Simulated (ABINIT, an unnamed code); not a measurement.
# Diamond (Fd-3m, 2 atoms a cell): G0W0 on several meshes in ABINIT, part 2 of 2

Aim: the GW shift of Diamond (Fd-3m, 2 atoms a cell) against the k mesh.

ABINIT 10.8.3.22 (patched build); LDA and many-body steps on it, plane waves. Known limits of the many-body steps: not at the basis limit; coarse k mesh.

So far. Step 4 (6×6×6): The gap on the mesh goes from 4.16 eV to 5.52 eV, a correction of +1.36 eV. Step 5 (Empty states on the mesh, 4×4×4 mesh, 37 bands): On this mesh the gap is 4.444 eV.

## 7. 4×4×4

This step: G0W0 on LDA, plane waves, norm-conserving pseudopotentials.

run.abi

```
acell 3*1.0 Angstrom
rprim 
  -0.000000000000 1.783370000000 1.783370000000
  1.783370000000 -0.000000000000 1.783370000000
  1.783370000000 1.783370000000 0.000000000000
ntypat 1
znucl 6
natom 2
typat 1 1
xred 
  -0.000000000000 0.000000000000 0.000000000000
  0.250000000000 0.250000000000 0.250000000000
pp_dirpath "pseudos"
pseudos "C.upf"
ecut 37
ngkpt 4 4 4
nshiftk 1
shiftk 0 0 0
kptopt 1
chksymbreak 0
istwfk *1
occopt 1
irdwfk 1
optdriver 4
nband 33
gwcalctyp 0
ecutsigx 37
symsigma 1
nkptgw 2
kptgw 
  0.0000000000 0.0000000000 0.0000000000
  0.2500000000 0.2500000000 0.0000000000
bdgw 
  2 7
  3 6
ecuteps 5.2
irdscr 1
ppmodel 1
indata_prefix "in"
outdata_prefix "out"
tmpdata_prefix "tmp"
```

Command:

```console
> abinit run.abi > log
```

Numbers of over 12 decimals in the logs are rounded to 6 here.

The log of the run:

```text
.Version 10.8.3.22 of ABINIT. v10.8.2 released Aug 2026.

 Symmetries : space group Fd -3 m (#227); Bravais cF (face-center cubic)
[... echo of the input left out ...]
== DATASET  1 ==================================================================
-   mpi_nproc: 1, omp_nthreads: -1 (-1 if OMP is not activated)

--- !DatasetInfo
iteration_state: {dtset: 1, }
dimensions: {natom: 2, nkpt: 8, mband: 33, nsppol: 1, nspinor: 1, nspden: 1, mpw: 869, }
cutoff_energies: {ecut:  37.0, pawecutdg:  -1.0, }
electrons: {nelect:   8.00000000E+00, charge:   0.00000000E+00, occopt:   1.00000000E+00, tsmear:   1.00000000E-02, }

 SIGMA: Calculation of the GW corrections

 Based on a program developped by R.W. Godby, V. Olevano, G. Onida, and L. Reining.
 Incorporated in ABINIT by V. Olevano, G.-M. Rignanese, and M. Torrent.
.Using double precision arithmetic ; gwpc =  8

[... cell and pseudopotentials left out ...]
--------------------------------------------------------------------------------

 ==== K-mesh for the wavefunctions ====
 Number of points in the irreducible wedge :     8
[... list of points left out ...]
 Together with 48 symmetry operations and time-reversal symmetry
 yields    64 points in the full Brillouin Zone.

 ==== Q-mesh for screening function ====
 Number of points in the irreducible wedge :     8
[... list of points left out ...]
 Together with 48 symmetry operations and time-reversal symmetry
 yields    64 points in the full Brillouin Zone.

 vcoul_init : cutoff-mode = AUXILIARY_FUNCTION
 q-points for optical limit:   1
     1)      0.000010    0.000020    0.000030
 setmesh: FFT mesh size selected  =    32x   32x   32
          total number of points  =        32768

 Number of electrons calculated from density =    8.0000; Expected =    8.0000
[...]
number of omega for Sigma on real axis              0
 max omega for Sigma on real axis  [eV]           0.00
 zcut for avoiding poles [eV]                     0.10

 EPSILON^-1 parameters (SCR file):
 dimension of the eps^-1 matrix on file             51
 dimension of the eps^-1 matrix used                51
 number of plane-waves for wavefunctions           869
 number of bands                                    33
 number of q-points in IBZ                           8
 number of frequencies                               2
 number of real frequencies                          1
 number of imag frequencies                          1

 matrix elements of self-energy operator (all in [eV])

 Perturbative Calculation

--- !SelfEnergy_ee
iteration_state: {dtset: 1, }
kpoint     : [   0.000,    0.000,    0.000, ]
spin       : 1
KS_gap     :    5.561
QP_gap     :    7.246
Delta_QP_KS:    1.685
data: !SigmaeeData |
     Band     E0 <VxcDFT>   SigX SigC(E0)      Z dSigC/dE  Sig(E)    E-E0       E
        2  10.035 -16.834 -19.491   2.249   0.830  -0.204 -17.172  -0.339   9.697
        3  10.035 -16.834 -19.491   2.249   0.830  -0.204 -17.172  -0.339   9.697
        4  10.035 -16.834 -19.491   2.249   0.830  -0.204 -17.172  -0.339   9.697
[...]
--- !SelfEnergy_ee
iteration_state: {dtset: 1, }
kpoint     : [   0.250,    0.250,    0.000, ]
spin       : 1
KS_gap     :    8.578
QP_gap     :   10.214
Delta_QP_KS:    1.637
data: !SigmaeeData |
     Band     E0 <VxcDFT>   SigX SigC(E0)      Z dSigC/dE  Sig(E)    E-E0       E
[...]
5  14.480 -14.771  -8.880  -4.634   0.838  -0.194 -13.717   1.054  15.534
        6  20.271 -13.733  -6.597  -5.805   0.832  -0.202 -12.626   1.107  21.377

== END DATASET(S) ==============================================================
================================================================================

 -outvars: echo values of variables after computation  --------
           etotal      0.0000000000E+00
            nband          33
             nkpt           8
          spgroup         227
 [... the other variables as echoed above ...]

 Calculation completed.
```

Numbers from this step:

* G0W0 gap on the points computed: 5.837 eV
* starting gap on the mesh: 4.444 eV
* k of the valence top: 0, 0, 0
* k of the conduction bottom: 0.25, 0.25, 0
* Z at the valence top: 0.83
* Z at the conduction bottom: 0.838
* least direct G0W0 gap on the computed points: 7.246 eV

Against G0W0 in ABINIT (6×6×6 mesh, 33 bands, screening to 141.5 eV, Godby-Needs plasmon pole), the gap moves by +0.318 eV.

## 8. Empty states on the mesh, 8×8×8 mesh, 37 bands

This step: DFT, LDA, plane waves, norm-conserving pseudopotentials.

run.abi

```
acell 3*1.0 Angstrom
rprim 
  -0.000000000000 1.783370000000 1.783370000000
  1.783370000000 -0.000000000000 1.783370000000
  1.783370000000 1.783370000000 0.000000000000
ntypat 1
znucl 6
natom 2
typat 1 1
xred 
  -0.000000000000 0.000000000000 0.000000000000
  0.250000000000 0.250000000000 0.250000000000
pp_dirpath "pseudos"
pseudos "C.upf"
ecut 37
ngkpt 8 8 8
nshiftk 1
shiftk 0 0 0
kptopt 1
chksymbreak 0
iscf -2
irdden 1
istwfk *1
nband 37
nbdbuf 4
tolwfr 1e-09
nstep 60
prtvol 0
indata_prefix "in"
outdata_prefix "out"
tmpdata_prefix "tmp"
```

Command:

```console
> abinit run.abi > log
```

The log of the run:

```text
.Version 10.8.3.22 of ABINIT. v10.8.2 released Aug 2026.

 Symmetries : space group Fd -3 m (#227); Bravais cF (face-center cubic)
[... echo of the input left out ...]
== DATASET  1 ==================================================================
-   mpi_nproc: 1, omp_nthreads: -1 (-1 if OMP is not activated)

--- !DatasetInfo
iteration_state: {dtset: 1, }
dimensions: {natom: 2, nkpt: 29, mband: 37, nsppol: 1, nspinor: 1, nspden: 1, mpw: 869, }
cutoff_energies: {ecut:  37.0, pawecutdg:  -1.0, }
[...]
2.09089    2.09089    2.87710    2.87710    2.87710    3.03591    3.03591    3.11370
   3.11370    3.11370    3.25956    3.25956    3.25956    3.55640    4.02589    4.02589
   4.02589    4.24417    4.24485    4.25100    4.26271
 prteigrs : prtvol=0 or 1, do not print more k-points.

== END DATASET(S) ==============================================================
================================================================================

 -outvars: echo values of variables after computation  --------
            nband          37
             nkpt          29
          spgroup         227
 [... the other variables as echoed above ...]

 Calculation completed.
```

Numbers from this step:

```
gap                                                           : 4.142 eV
k of the valence top                                          : 0, 0, 0
k of the conduction bottom                                    : 0.375, 0.375, 0
least direct gap                                              : 5.561 eV
k points computed                                             : 29
lowest point of the top converged band, above the valence top : 87.6756 eV
```

On this mesh the gap is 4.142 eV.

## 9. Screening, 8×8×8 mesh, 33 bands, screening to 141.5 eV

This step: RPA screening on LDA, plane waves, norm-conserving pseudopotentials.

run.abi: that of step 8 with these lines changed.

```diff
@@ -20,10 +20,11 @@
 chksymbreak 0
-iscf -2
-irdden 1
 istwfk *1
-nband 37
-nbdbuf 4
-tolwfr 1e-09
-nstep 60
-prtvol 0
+occopt 1
+irdwfk 1
+optdriver 3
+nband 33
+ecuteps 5.2
+inclvkb 2
+awtr 1
+symchi 1
 indata_prefix "in"
```

Command:

```console
> abinit run.abi > log
```

The log of the run:

```text
.Version 10.8.3.22 of ABINIT. v10.8.2 released Aug 2026.

 Symmetries : space group Fd -3 m (#227); Bravais cF (face-center cubic)
[... echo of the input left out ...]
== DATASET  1 ==================================================================
-   mpi_nproc: 1, omp_nthreads: -1 (-1 if OMP is not activated)

--- !DatasetInfo
iteration_state: {dtset: 1, }
dimensions: {natom: 2, nkpt: 29, mband: 33, nsppol: 1, nspinor: 1, nspden: 1, mpw: 869, }
cutoff_energies: {ecut:  37.0, pawecutdg:  -1.0, }
[...]
--------------------------------------------------------------------------------
[... chi0 elements left out ...]
 For q-point:  0.000010 0.000020 0.000030
  dielectric constant =   5.6180
  dielectric constant without local fields =   5.9854

  Average fulfillment of the sum rule on Im[epsilon] for q-point    1 :     72.20  [%]
[... wings left out ...]
  q-point number  2        q = ( 0.125000, 0.000000, 0.000000) [r.l.u.]
--------------------------------------------------------------------------------
[... chi0 elements left out ...]
  Average fulfillment of the sum rule on Im[epsilon] for q-point    2 :     93.54  [%]

 [... 27 further q-points ...]
```

This step gave:

```yaml
eps_infinity_with_local_fields_on_this_mesh_along_the_program_s_q_direction: 5.618
the_same_without_local_fields: 5.985
plasma_frequency: 31.18 eV
plane_waves_in_the_screening_matrix: 51
```

## 10. 8×8×8

This step: G0W0 on LDA, plane waves, norm-conserving pseudopotentials.

run.abi: that of step 9 with these lines changed.

```diff
@@ -23,8 +23,17 @@
 irdwfk 1
-optdriver 3
+optdriver 4
 nband 33
+gwcalctyp 0
+ecutsigx 37
+symsigma 1
+nkptgw 2
+kptgw 
+  0.0000000000 0.0000000000 0.0000000000
+  0.3750000000 0.3750000000 0.0000000000
+bdgw 
+  2 7
+  3 6
 ecuteps 5.2
-inclvkb 2
-awtr 1
-symchi 1
+irdscr 1
+ppmodel 1
 indata_prefix "in"
```

Command:

```console
> abinit run.abi > log
```

The log of the run:

```text
.Version 10.8.3.22 of ABINIT. v10.8.2 released Aug 2026.

 Symmetries : space group Fd -3 m (#227); Bravais cF (face-center cubic)
[... echo of the input left out ...]
== DATASET  1 ==================================================================
-   mpi_nproc: 1, omp_nthreads: -1 (-1 if OMP is not activated)

--- !DatasetInfo
iteration_state: {dtset: 1, }
dimensions: {natom: 2, nkpt: 29, mband: 33, nsppol: 1, nspinor: 1, nspden: 1, mpw: 869, }
cutoff_energies: {ecut:  37.0, pawecutdg:  -1.0, }
[...]
Band     E0 <VxcDFT>   SigX SigC(E0)      Z dSigC/dE  Sig(E)    E-E0       E
[...]
5  14.178 -14.242  -8.696  -4.456   0.843  -0.186 -13.323   0.919  15.097
        6  16.746 -13.442  -7.296  -4.993   0.844  -0.184 -12.468   0.973  17.719

== END DATASET(S) ==============================================================
================================================================================

 -outvars: echo values of variables after computation  --------
           etotal      0.0000000000E+00
            nband          33
             nkpt          29
          spgroup         227
 [... the other variables as echoed above ...]

 Calculation completed.
```

This step gave:

```yaml
g0w0_gap_on_the_points_computed: 5.474 eV
starting_gap_on_the_mesh: 4.142 eV
k_of_the_valence_top: 0, 0, 0
k_of_the_conduction_bottom: 0.375, 0.375, 0
least_direct_g0w0_gap_on_the_computed_points: 7.286 eV
```

Against G0W0 in ABINIT (6×6×6 mesh, 33 bands, screening to 141.5 eV, Godby-Needs plasmon pole), the gap moves by −0.045 eV.

## 11. The runs together

```
  run   mesh  bands  screening cutoff (eV)  DFT gap (eV)  gap on the mesh (eV)  direct (eV)  ε∞ used
6×6×6  6×6×6     33                  141.5         4.162                 5.519        7.289     5.85
4×4×4  4×4×4     33                  141.5         4.444                 5.837        7.246     7.02
8×8×8  8×8×8     33                  141.5         4.142                 5.474        7.286     5.62
```

## 12. Summary of results

| Quantity | Value |
| --- | --- |
| 6×6×6 | 5.519 eV |
| 4×4×4 | 5.837 eV |
| 8×8×8 | 5.474 eV |
| known limits | not at the basis limit; coarse k mesh |

In words: 4×4×4: +0.318 eV against 6×6×6, +0.282 eV of it in the start. 8×8×8: −0.045 eV against 6×6×6, −0.020 eV of it in the start. Bands and cutoff are finite, so the gap is not at the basis limit. The miss can reach some tenths of an eV and take either sign; the mesh is an error of its own. In the G0W0 runs levels were corrected at 2 k points alone, so a gap called «on the mesh» is the least over those, and an edge elsewhere would be missed. The 6×6×6 mesh is coarse for this cell, which bears on the long-range parts of exchange and screening.

[Paths, hosts, dates, memory and timing lines, banners, echoed tables and standing remarks are left out of the program output.]

[Logs are printed without paths, hosts, clocks, repeated set-up lines and the standing remarks that a program may print on its own settings, such as how far it seeks lower states.]

[Runs of the session that timed out or met a known fault of the program may be left out.]

[Hosts, paths, dates, database ids (printed as entryN), source tags and the programs' standing remarks are cut or masked in the printed files.]

[G0W0 gaps are taken among the corrected bands and points alone; a level outside them can change the order at an edge.]

[Where the unnamed code stands beside ABINIT at settings called matched, ABINIT's density can come from a denser mesh and the files from another edition; pairs whose starting gaps differed by over 0.03 eV were left out, so agreement reads better than it is.]
